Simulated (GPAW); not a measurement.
# Quasiparticle gap of KF (Pm-3m) in GPAW

Wanted: ground state, empty states, screening and self-energy for KF (Pm-3m).

Calculated with GPAW 26.7.0; LDA and many-body steps on it, plane waves.

### Step 1. Starting point

It takes space group Pm-3m (No. 221, cubic). Conventional cell: a = 3.259 Å, b = 3.259 Å, c = 3.259 Å, α = 90.00°, β = 90.00°, γ = 90.00°. Nearest to K lie 8 F at 2.82 Å. Nearest to F lie 8 K at 2.82 Å. Farther neighbours and most contacts between anions are not listed.

The cell and positions are those that the Materials Project relaxed with its own functionals (PBE, PBE+U or r2SCAN), kept fixed. This is not the form that KF usually takes at ambient conditions.

### Step 2. Ground state

This step: GPAW 26.7.0; DFT, LDA, plane waves, PAW.

The ground-state density comes first.

The input, run.py:

```python
import json
import numpy as np
from gpaw.mpi import world
from ase import Atoms
from gpaw import GPAW, PW, FermiDirac

atoms = Atoms(['K', 'F'],
    cell=[[3.2589550000, 0.0000000000, 0.0000000000],
      [0.0000000000, 3.2589550000, 0.0000000000],
      [0.0000000000, 0.0000000000, 3.2589550000]],
    scaled_positions=[[0.0000000000, 0.0000000000, 0.0000000000],
      [0.5000000000, 0.5000000000, 0.5000000000]],
    pbc=(True, True, True))
calc = GPAW(mode=PW(600),
    xc='LDA',
    kpts={'size': (8, 8, 8), 'gamma': True},
    occupations=FermiDirac(0.001),
    nbands=-7,
    convergence={'density': 1e-6, 'bands': -3},
    maxiter=100,
    txt='gs.txt')
atoms.calc = calc
res = {'energy': atoms.get_potential_energy()}
kpts = calc.get_ibz_k_points()
res['kpts'] = kpts
res['eigenvalues'] = [calc.get_eigenvalues(kpt=k) for k in range(len(kpts))]
res['n_electrons'] = calc.get_number_of_electrons()
calc.write('gs.gpw')

if world.rank == 0:
    with open('result.json', 'w') as f:
        json.dump(res, f, default=lambda x: x.tolist())
```

On the command line:

```console
$ mpirun -n 4 gpaw python run.py
```

Output:

```text
__  _  _
 | _ |_)|_||  |
 |__||  | ||/\| - 26.7.0

Input parameters:
  mode=PW(ecut=600.0),
  convergence={'density': 1e-06, 'bands': -3},
  kpts=MonkhorstPack(size=(8, 8, 8), gamma=True),
  maxiter=100,
  nbands=-7,
  occupations=Occupations(name='fermi-dirac', width=0.001, fixmagmom=False),
  xc=XC(name='LDA')
  [... matrices ...]
Diagonalizing LCAO Hamiltonian
Converting LCAO to pw mode
   .-------.
  /|       |
 * |       |
 | |  F    |
 | .-------.
 |/       /
 K-------*

Atoms  # Å, Bohr magnetons
|   | symbol |        x |        y |        z |    initial magnetic moments |
| 0 |      K | 0.000000 | 0.000000 | 0.000000 | ( 0.0000,  0.0000,  0.0000) |
| 1 |      F | 1.629477 | 1.629477 | 1.629477 | ( 0.0000,  0.0000,  0.0000) |

Unit cell  # Å
| periodic |        x |        y |        z |  lengths |    angles |
|      yes | 3.258955 | 0.000000 | 0.000000 | 3.258955 | 90.000000 |
|      yes | 0.000000 | 3.258955 | 0.000000 | 3.258955 | 90.000000 |
|      yes | 0.000000 | 0.000000 | 3.258955 | 3.258955 | 90.000000 |

Number of symmetries: 48
Symmetry operations  # r_c * U_cc + t_c -> r_c
|    | kind |            matrix            |
|  0 |  E   |  1, 0, 0,  0, 1, 0,  0, 0, 1 |
|  1 |  σ   |  1, 0, 0,  0, 1, 0,  0, 0,-1 |
|  2 |  σ   |  1, 0, 0,  0, 0, 1,  0, 1, 0 |
|  3 |  C4  |  1, 0, 0,  0, 0, 1,  0,-1, 0 |
|  4 |  C4  |  1, 0, 0,  0, 0,-1,  0, 1, 0 |
|  5 |  σ   |  1, 0, 0,  0, 0,-1,  0,-1, 0 |
|  6 |  σ   |  1, 0, 0,  0,-1, 0,  0, 0, 1 |
|  7 |  C2  |  1, 0, 0,  0,-1, 0,  0, 0,-1 |
|  8 |  σ   |  0, 1, 0,  1, 0, 0,  0, 0, 1 |
|  9 |  C2  |  0, 1, 0,  1, 0, 0,  0, 0,-1 |
| 10 |  C3  |  0, 1, 0,  0, 0, 1,  1, 0, 0 |
| 11 |  S6  |  0, 1, 0,  0, 0, 1, -1, 0, 0 |
| 12 |  S6  |  0, 1, 0,  0, 0,-1,  1, 0, 0 |
| 13 |  C3  |  0, 1, 0,  0, 0,-1, -1, 0, 0 |
| 14 |  C4  |  0, 1, 0, -1, 0, 0,  0, 0, 1 |
| 15 |  S4  |  0, 1, 0, -1, 0, 0,  0, 0,-1 |
| 16 |  C3  |  0, 0, 1,  1, 0, 0,  0, 1, 0 |
| 17 |  S6  |  0, 0, 1,  1, 0, 0,  0,-1, 0 |
| 18 |  σ   |  0, 0, 1,  0, 1, 0,  1, 0, 0 |
| 19 |  C4  |  0, 0, 1,  0, 1, 0, -1, 0, 0 |
| 20 |  C2  |  0, 0, 1,  0,-1, 0,  1, 0, 0 |
| 21 |  S4  |  0, 0, 1,  0,-1, 0, -1, 0, 0 |
| 22 |  S6  |  0, 0, 1, -1, 0, 0,  0, 1, 0 |
| 23 |  C3  |  0, 0, 1, -1, 0, 0,  0,-1, 0 |
| 24 |  S6  |  0, 0,-1,  1, 0, 0,  0, 1, 0 |
| 25 |  C3  |  0, 0,-1,  1, 0, 0,  0,-1, 0 |
| 26 |  C4  |  0, 0,-1,  0, 1, 0,  1, 0, 0 |
| 27 |  σ   |  0, 0,-1,  0, 1, 0, -1, 0, 0 |
| 28 |  S4  |  0, 0,-1,  0,-1, 0,  1, 0, 0 |
| 29 |  C2  |  0, 0,-1,  0,-1, 0, -1, 0, 0 |
| 30 |  C3  |  0, 0,-1, -1, 0, 0,  0, 1, 0 |
| 31 |  S6  |  0, 0,-1, -1, 0, 0,  0,-1, 0 |
| 32 |  C4  |  0,-1, 0,  1, 0, 0,  0, 0, 1 |
| 33 |  S4  |  0,-1, 0,  1, 0, 0,  0, 0,-1 |
| 34 |  S6  |  0,-1, 0,  0, 0, 1,  1, 0, 0 |
| 35 |  C3  |  0,-1, 0,  0, 0, 1, -1, 0, 0 |
| 36 |  C3  |  0,-1, 0,  0, 0,-1,  1, 0, 0 |
| 37 |  S6  |  0,-1, 0,  0, 0,-1, -1, 0, 0 |
| 38 |  σ   |  0,-1, 0, -1, 0, 0,  0, 0, 1 |
| 39 |  C2  |  0,-1, 0, -1, 0, 0,  0, 0,-1 |
| 40 |  σ   | -1, 0, 0,  0, 1, 0,  0, 0, 1 |
| 41 |  C2  | -1, 0, 0,  0, 1, 0,  0, 0,-1 |
| 42 |  C2  | -1, 0, 0,  0, 0, 1,  0, 1, 0 |
| 43 |  S4  | -1, 0, 0,  0, 0, 1,  0,-1, 0 |
| 44 |  S4  | -1, 0, 0,  0, 0,-1,  0, 1, 0 |
| 45 |  C2  | -1, 0, 0,  0, 0,-1,  0,-1, 0 |
| 46 |  C2  | -1, 0, 0,  0,-1, 0,  0, 0, 1 |
| 47 |  i   | -1, 0, 0,  0,-1, 0,  0, 0,-1 |

BZ-sampling:
  Number of BZ points: 512
  Number of IBZ points: 35

  Monkhorst-Pack size: [8, 8, 8]
  Monkhorst-Pack shift: [0.0625, 0.0625, 0.0625]

K-points  # in reciprocal-cell coordinates
|     |                                coordinates |     weight |
|   0 | (  0.00000000,   0.00000000,   0.00000000) | 0.00195312 |
|   1 | (  0.12500000,   0.00000000,   0.00000000) | 0.01171875 |
|   2 | (  0.12500000,   0.12500000,   0.00000000) | 0.02343750 |
|   3 | (  0.12500000,   0.12500000,   0.12500000) | 0.01562500 |
|   4 | (  0.25000000,   0.00000000,   0.00000000) | 0.01171875 |
|   5 | (  0.25000000,   0.12500000,   0.00000000) | 0.04687500 |
|   6 | (  0.25000000,   0.12500000,   0.12500000) | 0.04687500 |
|   7 | (  0.25000000,   0.25000000,   0.00000000) | 0.02343750 |
|   8 | (  0.25000000,   0.25000000,   0.12500000) | 0.04687500 |
|   9 | (  0.25000000,   0.25000000,   0.25000000) | 0.01562500 |
| ... |                                            |            |
|  34 | (  0.50000000,   0.50000000,   0.50000000) | 0.00195312 |

Plane wave coefficients: 1189
Cutoff: 600.0 eV

Spin-components: 1 (collinear spins)
Bands:           15
Projectors:      10
Spin-degeneracy: 2
Datatype:        complex128

  Storage: CPU
  Wave functions: 9_987_600 bytes (2_496_900 per core)
  Projectors: 13_982_640 bytes (3_495_660 per core)
  [... matrices ...]
Parallelization:
  kpt:    4
  domain: 1
  band:   1

Density:
  Valence electrons: 16.0
  Components: 1
  Grid points: [20 20 20]
  Charge: 0.0  # |e|

Potential:
  Grid points: [20 20 20]

species:
  K:
    name:    Potassium
    Z:       19.0
    valence: 9
    core:    10
    charge:  0.0  # [|e|]
    compensation charges:
      type: gauss
      rc: 0.35  # [Å]
      lmax: 2
    cutoffs:
      filter: 1.91  # [Å]
      core: 1.27  # [Å]
    projectors
    | kind |    occ | energy [eV] | rcut [Å] |
    |   3s |  2.000 |     -35.177 |    1.122 |
    |   4s |  1.000 |      -2.428 |    1.122 |
    |   3p |  6.000 |     -18.839 |    1.106 |
    |    p |        |       8.373 |    1.106 |
    |    d |        |       0.000 |    0.937 |

    Using partial waves for K as LCAO basis

  F:
    name:    Fluorine
    Z:       9.0
    valence: 7
    core:    2
    charge:  0.0  # [|e|]
    compensation charges:
      type: gauss
      rc: 0.20  # [Å]
      lmax: 2
    cutoffs:
      filter: 1.14  # [Å]
      core: 0.74  # [Å]
    projectors
    | kind |    occ | energy [eV] | rcut [Å] |
    |   2s |  2.000 |     -29.647 |    0.635 |
    |   2p |  5.000 |     -11.293 |    0.635 |
    |    s |        |      -2.435 |    0.635 |
    |    p |        |      15.918 |    0.635 |
    |    d |        |       0.000 |    0.635 |

    Using partial waves for F as LCAO basis

Reference energy: -19039.628778  # eV

eigensolver:
  PPCG
  Converge bands: -3
  niter=2

density mixing:
  MSR1-Mixer
  Pratt-step length: 0.05
  Maximum mixing coefficient: 0.75
  Old densities: 10
  SVD Regularization: 0.005
  Good broyden scale: 1.0
  Trust region scale: 1.0
  Backstep threshold: 4.0
  History deletion threshold: 6.0
  Fourier metric: weight=20.0, sigma=0.015

occupation numbers:
  Fermi-Dirac:
    width: 0.0010  # eV

poisson solver:
  ecut: 4800.0  # eV

xc functional:
  name: None

Initialization done in: 1.149 s

convergence criteria:
- Maximum integral of absolute [dens]ity change: 1e-06 electrons / valence electron
- Maximum [total energy] change in last 3 cyles: 0.0005 eV / valence electron
- Maximum integral of absolute [eigenst]ate change: 4e-08 eV^2 / valence electron
maximum number of iterations: 100

SCF iterations
|iter     |     time |      energy | eigst |  dens |
|iter:   1|  |   -9.721718 | +2.35 |       |
|iter:   2|  |   -9.558898 | +0.98 | -1.21 |
|iter:   3|  |   -9.039645 | -0.25 | -1.26 |
|iter:   4|  |   -9.014592 | -1.67 | -1.58 |
|iter:   5|  |   -9.009252 | -2.41 | -1.86 |
|iter:   6|  |   -9.009206c| -3.63 | -2.42 |
|iter:   7|  |   -9.009209c| -4.43 | -3.21 |
|iter:   8|  |   -9.009209c| -5.14 | -3.69 |
|iter:   9|  |   -9.009209c| -6.19 | -5.01 |
|iter:  10|  |   -9.009209c| -7.91c| -5.58 |
|iter:  11|  |   -9.009209c| -9.25c| -6.50c|

Converged in 11 steps
SCF loop duration: 2.081 s (0.189 s/step)
Energy contributions relative to reference atoms: (reference = -19039.628778)
  [... matrices ...]
Energy contributions:
  Kinetic:           2.386872
  Coulomb:          -1.669773
  Zero:             -0.466895
  External:          0.000000
  Xc:               -9.259413
  Entropy:          -0.000000
  Spinorbit:         0.000000
  ----------------------------
  Free energy:      -9.009209
  Extrapolated:     -9.009209

dipole moment: (-11.839673, -11.839673, -11.839673)  # |e|*Ang

Fermi level: 2.249
Eigenvalues  # (at kpt = [0.000, 0.000, 0.000])
| band index |      eig [eV] | occ [0-2] |
|          0 |       -26.297 |     2.000 |
|          1 |       -18.290 |     2.000 |
|          2 |        -9.544 |     2.000 |
|          3 |        -9.544 |     2.000 |
|          4 |        -9.544 |     2.000 |
|          5 |         0.172 |     2.000 |
|          6 |         0.172 |     2.000 |
|          7 |         0.172 |     2.000 |
|          8 |         6.140 |     0.000 |
|          9 |         8.313 |     0.000 |
|         10 |         8.313 |     0.000 |
|         11 |        13.835 |     0.000 |
|         12 |        13.835 |     0.000 |
|         13 |        13.835 |     0.000 |
|         14 |        20.626 |     0.000 |

Gap: 5.916 eV
Transition (v -> c):
  (s=0, k=30, n=7, [0.50, 0.50, 0.00]) -> (s=0, k=0, n=8, [0.00, 0.00, 0.00])
Direct/indirect transitions are different
Direct gap: 5.968 eV
Transition at: (s=0, k=0, n=7, [0.00, 0.00, 0.00])
# Writing to gs.gpw (mode='')
  [... matrices ...]
```

It took 5 s on 4 MPI ranks of Arm Neoverse V1, shared host; peak memory 0.59 GiB.

Numbers from this step:

```yaml
total_energy: -9.009 eV
gap: 5.916 eV
k_of_the_valence_top: 0.5, 0.5, 0
k_of_the_conduction_bottom: 0, 0, 0
least_direct_gap: 5.968 eV
```

The gap is indirect, with the least direct gap 0.05 eV higher.

### Step 3. Bands along the symmetry lines

Levels along a band path, at the cheap level, show where the edges lie and whether the meshes to come will hold them.

The input, run.py:

```python
import json
import numpy as np
from gpaw.mpi import world
from gpaw import GPAW

path = [[0.000000, 0.000000, 0.000000],
    [0.000000, 0.062500, 0.000000],
    [0.000000, 0.125000, 0.000000],
    [0.000000, 0.187500, 0.000000],
    [0.000000, 0.250000, 0.000000],
    [0.000000, 0.312500, 0.000000],
    [0.000000, 0.375000, 0.000000],
    [0.000000, 0.437500, 0.000000],
    [0.000000, 0.500000, 0.000000],
    [0.062500, 0.500000, 0.000000],
    [0.125000, 0.500000, 0.000000],
    [0.187500, 0.500000, 0.000000],
    [0.250000, 0.500000, 0.000000],
    [0.312500, 0.500000, 0.000000],
    [0.375000, 0.500000, 0.000000],
    [0.437500, 0.500000, 0.000000],
    [0.500000, 0.500000, 0.000000],
    [0.437500, 0.437500, 0.000000],
    [0.375000, 0.375000, 0.000000],
    [0.312500, 0.312500, 0.000000],
    [0.250000, 0.250000, 0.000000],
    [0.187500, 0.187500, 0.000000],
    [0.125000, 0.125000, 0.000000],
    [0.062500, 0.062500, 0.000000],
    [0.000000, 0.000000, 0.000000],
    [0.062500, 0.062500, 0.062500],
    [0.125000, 0.125000, 0.125000],
    [0.187500, 0.187500, 0.187500],
    [0.250000, 0.250000, 0.250000],
    [0.312500, 0.312500, 0.312500],
    [0.375000, 0.375000, 0.375000],
    [0.437500, 0.437500, 0.437500],
    [0.500000, 0.500000, 0.500000],
    [0.437500, 0.500000, 0.437500],
    [0.375000, 0.500000, 0.375000],
    [0.312500, 0.500000, 0.312500],
    [0.250000, 0.500000, 0.250000],
    [0.187500, 0.500000, 0.187500],
    [0.125000, 0.500000, 0.125000],
    [0.062500, 0.500000, 0.062500],
    [0.000000, 0.500000, 0.000000],
    [0.500000, 0.500000, 0.500000],
    [0.500000, 0.500000, 0.437500],
    [0.500000, 0.500000, 0.375000],
    [0.500000, 0.500000, 0.312500],
    [0.500000, 0.500000, 0.250000],
    [0.500000, 0.500000, 0.187500],
    [0.500000, 0.500000, 0.125000],
    [0.500000, 0.500000, 0.062500],
    [0.500000, 0.500000, 0.000000]]
calc = GPAW('gs.gpw').fixed_density(kpts=path,
    symmetry='off',
    nbands=18,
    convergence={'bands': 14},
    txt='bands.txt')
res = {}
kpts = calc.get_ibz_k_points()
res['kpts'] = kpts
res['eigenvalues'] = [calc.get_eigenvalues(kpt=k) for k in range(len(kpts))]
res['n_electrons'] = calc.get_number_of_electrons()

if world.rank == 0:
    with open('result.json', 'w') as f:
        json.dump(res, f, default=lambda x: x.tolist())
```

On the command line:

```console
$ mpirun -n 4 gpaw python run.py
```

Output:

```text
Diagonalizing LCAO Hamiltonian
Converting LCAO to pw mode
convergence criteria:
- Maximum integral of absolute [eigenst]ate change: 4e-08 eV^2 / valence electron
maximum number of iterations: 100

SCF iterations
|iter     |     time |      energy | eigst |  dens |
|iter:   1|  |             | +2.65 |       |
|iter:   2|  |             | +1.55 |       |
|iter:   3|  |             | -0.00 |       |
[...]
|iter:   7|  |             | -5.90 |       |
|iter:   8|  |             | -7.17 |       |
|iter:   9|  |             | -8.22c|       |
SCF steps: 9
  __  _  _
 | _ |_)|_||  |
 |__||  | ||/\| - 26.7.0

Input parameters:
  mode=PW(ecut=600.0),
  convergence={'bands': 14},
  gpts=array([20, 20, 20]),
  kpts=KPoints(kpts=array([[0.    , 0.    , 0.    ],
         [0.    , 0.0625, 0.    ],
         [0.    , 0.125 , 0.    ],
         [0.    , 0.1875, 0.    ],
         [0.    , 0.25  , 0.    ],
         [0.    , 0.3125, 0.    ],
         [0.    , 0.375 , 0.    ],
         [0.    , 0.4375, 0.    ],
[...]
[0.0625, 0.5   , 0.    ],
[...]
[0.1875, 0.5   , 0.    ],
[...]
[0.3125, 0.5   , 0.    ],
[...]
[0.4375, 0.5   , 0.    ],
[...]
[0.4375, 0.4375, 0.    ],
[...]
[0.3125, 0.3125, 0.    ],
[...]
[0.1875, 0.1875, 0.    ],
[...]
[0.0625, 0.0625, 0.    ],
[...]
[0.0625, 0.0625, 0.0625],
[...]
[0.1875, 0.1875, 0.1875],
[...]
[0.3125, 0.3125, 0.3125],
[...]
[0.4375, 0.4375, 0.4375],
[...]
[0.4375, 0.5   , 0.4375],
[...]
[0.3125, 0.5   , 0.3125],
[...]
[0.1875, 0.5   , 0.1875],
[...]
[0.0625, 0.5   , 0.0625],
[...]
[0.5   , 0.5   , 0.4375],
[...]
[0.5   , 0.5   , 0.3125],
         [0.5   , 0.5   , 0.25  ],
         [0.5   , 0.5   , 0.1875],
         [0.5   , 0.5   , 0.125 ],
         [0.5   , 0.5   , 0.0625],
         [0.5   , 0.5   , 0.    ]])),
  maxiter=100,
  nbands=18,
  occupations=Occupations(name='fermi-dirac', width=0.001, fixmagmom=False),
  parallel={},
  symmetry=Symmetry(point_group=False, time_reversal=False),
  xc=XC(name='LDA')
  [... matrices ...]
timing:  # [seconds]
  Total: 0.026  # ━━━━━━━━━━━━━━━━━━━━━━━━━━━━━━━━━━━━━━━━━━━━━━━━━━━━━━━━━━━
```

Run time: 5.4 s. Hardware: 4 MPI ranks; peak memory 0.63 GiB.

This step gave:

```yaml
gap: 5.916 eV
k_of_the_valence_top: 0.5, 0.5, 0
k_of_the_conduction_bottom: 0, 0, 0
least_direct_gap: 5.968 eV
```

The gap is 5.916 eV, as in the run before at this level.

The electronic bands at the labelled points (eV, zero at the top of the highest filled band; v1 is the highest filled band, c1 the lowest empty one):

| point | v4 | v3 | v2 | v1 | c1 | c2 | c3 | c4 |
| --- | --- | --- | --- | --- | --- | --- | --- | --- |
| Γ | -9.77 | -0.05 | -0.05 | -0.05 | 5.92 | 8.09 | 8.09 | 13.61 |
| halfway | -9.71 | -0.73 | -0.11 | -0.11 | 7.37 | 8.54 | 9.31 | 12.83 |
| X | -9.65 | -1.28 | -0.17 | -0.17 | 9.10 | 9.12 | 10.51 | 12.23 |
| halfway | -9.61 | -0.94 | -0.42 | -0.09 | 8.93 | 9.20 | 10.81 | 11.96 |
| M | -9.57 | -0.63 | -0.63 | 0.00 | 8.26 | 8.73 | 11.69 | 11.69 |
| halfway | -9.66 | -0.72 | -0.38 | -0.10 | 8.14 | 9.16 | 10.20 | 11.88 |
| Γ | -9.77 | -0.05 | -0.05 | -0.05 | 5.92 | 8.09 | 8.09 | 13.61 |
| halfway | -10.08 | -0.53 | -0.51 | -0.51 | 9.12 | 10.40 | 10.40 | 11.61 |
| R | -10.37 | -1.08 | -1.08 | -1.08 | 10.26 | 10.26 | 10.26 | 14.72 |
| halfway | -10.02 | -0.88 | -0.63 | -0.35 | 9.51 | 10.73 | 10.76 | 10.81 |
| X | -9.65 | -1.28 | -0.17 | -0.17 | 9.10 | 9.12 | 10.51 | 12.23 |
| jump to R | -10.37 | -1.08 | -1.08 | -1.08 | 10.26 | 10.26 | 10.26 | 14.72 |
| halfway | -9.98 | -0.85 | -0.85 | -0.58 | 9.27 | 10.68 | 10.80 | 10.80 |
| M | -9.57 | -0.63 | -0.63 | 0.00 | 8.26 | 8.73 | 11.69 | 11.69 |

The electronic bands as a text plot (rows in eV, shown from -8.0 to 11.5 only):

```
   11.1 |           +      +              +       ++++       +++
   10.3 |     ++++++        ++          ++ +++++++++++  ++++++
    9.5 |   ++  +++++      ++++       +++++++    +++++++++  ++++
    8.7 | ++++++++++++++++++  ++     +                   +    +++
    7.9 |++  +         +    ++  +++++ ++
    7.1 |  ++                 ++     +
    6.3 |++                     +++++
    5.4 |
    4.6 |
    3.8 |
    3.0 |
    2.2 |
    1.4 |
    0.6 |
   -0.3 |**********************************       ********   ****
   -1.1 |   **********    ****            **********************
   -1.9 |
   -2.7 |
   -3.5 |
   -4.3 |
   -5.1 |
   -6.0 |
   -6.8 |
   -7.6 |
         Γ      X      M          Γ            R        X|R     M
```

### Step 4. Empty states on the mesh, 4×4×4 mesh, 119 bands

The sums over transitions need many empty states on a uniform mesh; this step solves for them.

The input, run.py:

```python
import json
import numpy as np
from gpaw.mpi import world
from gpaw import GPAW

calc = GPAW('gs.gpw').fixed_density(kpts={'size': (4, 4, 4), 'gamma': True},
    parallel={'domain': 1, 'band': 1},
    txt='nscf.txt')
calc.diagonalize_full_hamiltonian(nbands=119)
calc.write('full.gpw', mode='all')
res = {}
kpts = calc.get_ibz_k_points()
res['kpts'] = kpts
res['eigenvalues'] = [calc.get_eigenvalues(kpt=k) for k in range(len(kpts))]
res['n_electrons'] = calc.get_number_of_electrons()

if world.rank == 0:
    with open('result.json', 'w') as f:
        json.dump(res, f, default=lambda x: x.tolist())
```

On the command line:

```console
$ mpirun -n 4 gpaw python run.py
```

Output:

```text
Diagonalizing LCAO Hamiltonian
Converting LCAO to pw mode
convergence criteria:
- Maximum integral of absolute [eigenst]ate change: 4e-08 eV^2 / valence electron
maximum number of iterations: 100

SCF iterations
|iter     |     time |      energy | eigst |  dens |
|iter:   1|  |             | +2.29 |       |
|iter:   2|  |             | +1.19 |       |
|iter:   3|  |             | -0.08 |       |
[...]
|iter:   8|  |             | -6.13 |       |
|iter:   9|  |             | -7.19 |       |
|iter:  10|  |             | -8.12c|       |
SCF steps: 10
  __  _  _
 | _ |_)|_||  |
 |__||  | ||/\| - 26.7.0

Input parameters:
  mode=PW(ecut=600.0),
  convergence={'density': 1e-06, 'bands': -3},
  gpts=array([20, 20, 20]),
  kpts=MonkhorstPack(size=(4, 4, 4), gamma=True),
  maxiter=100,
  nbands=15,
  occupations=Occupations(name='fermi-dirac', width=0.001, fixmagmom=False),
  parallel={'domain': 1, 'band': 1},
  xc=XC(name='LDA')
Matrix size: 1189x1189
# Writing to full.gpw (mode='all')
  [... matrices ...]

timing:  # [seconds]
  Total: 4.790  # ━━━━━━━━━━━━━━━━━━━━━━━━━━━━━━━━━━━━━━━━━━━━━━━━━━━━━━━━━━━
```

Elapsed: 8.5 s, on 4 MPI ranks; peak memory 1 GiB; 34 s of CPU time.

Numbers from this step:

```yaml
gap: 5.916 eV
k_of_the_valence_top: 0.5, 0.5, 0
k_of_the_conduction_bottom: 0, 0, 0
least_direct_gap: 5.968 eV
k_points_computed: 10
lowest_point_of_the_top_converged_band_above_the_valence_top: 116.9379 eV
```

On this mesh the gap is 5.916 eV.

[end of part 1 of 2]

[Paths, hosts, dates, memory and timing lines, banners, echoed tables and standing remarks are left out of the program output.]

[Logs are printed without paths, hosts, clocks, repeated set-up lines and the standing remarks that a program may print on its own settings, such as how far it seeks lower states.]

[Runs of the session that timed out or met a known fault of the program may be left out.]

[Hosts, paths, dates, database ids (printed as entryN), source tags and the programs' standing remarks are cut or masked in the printed files.]
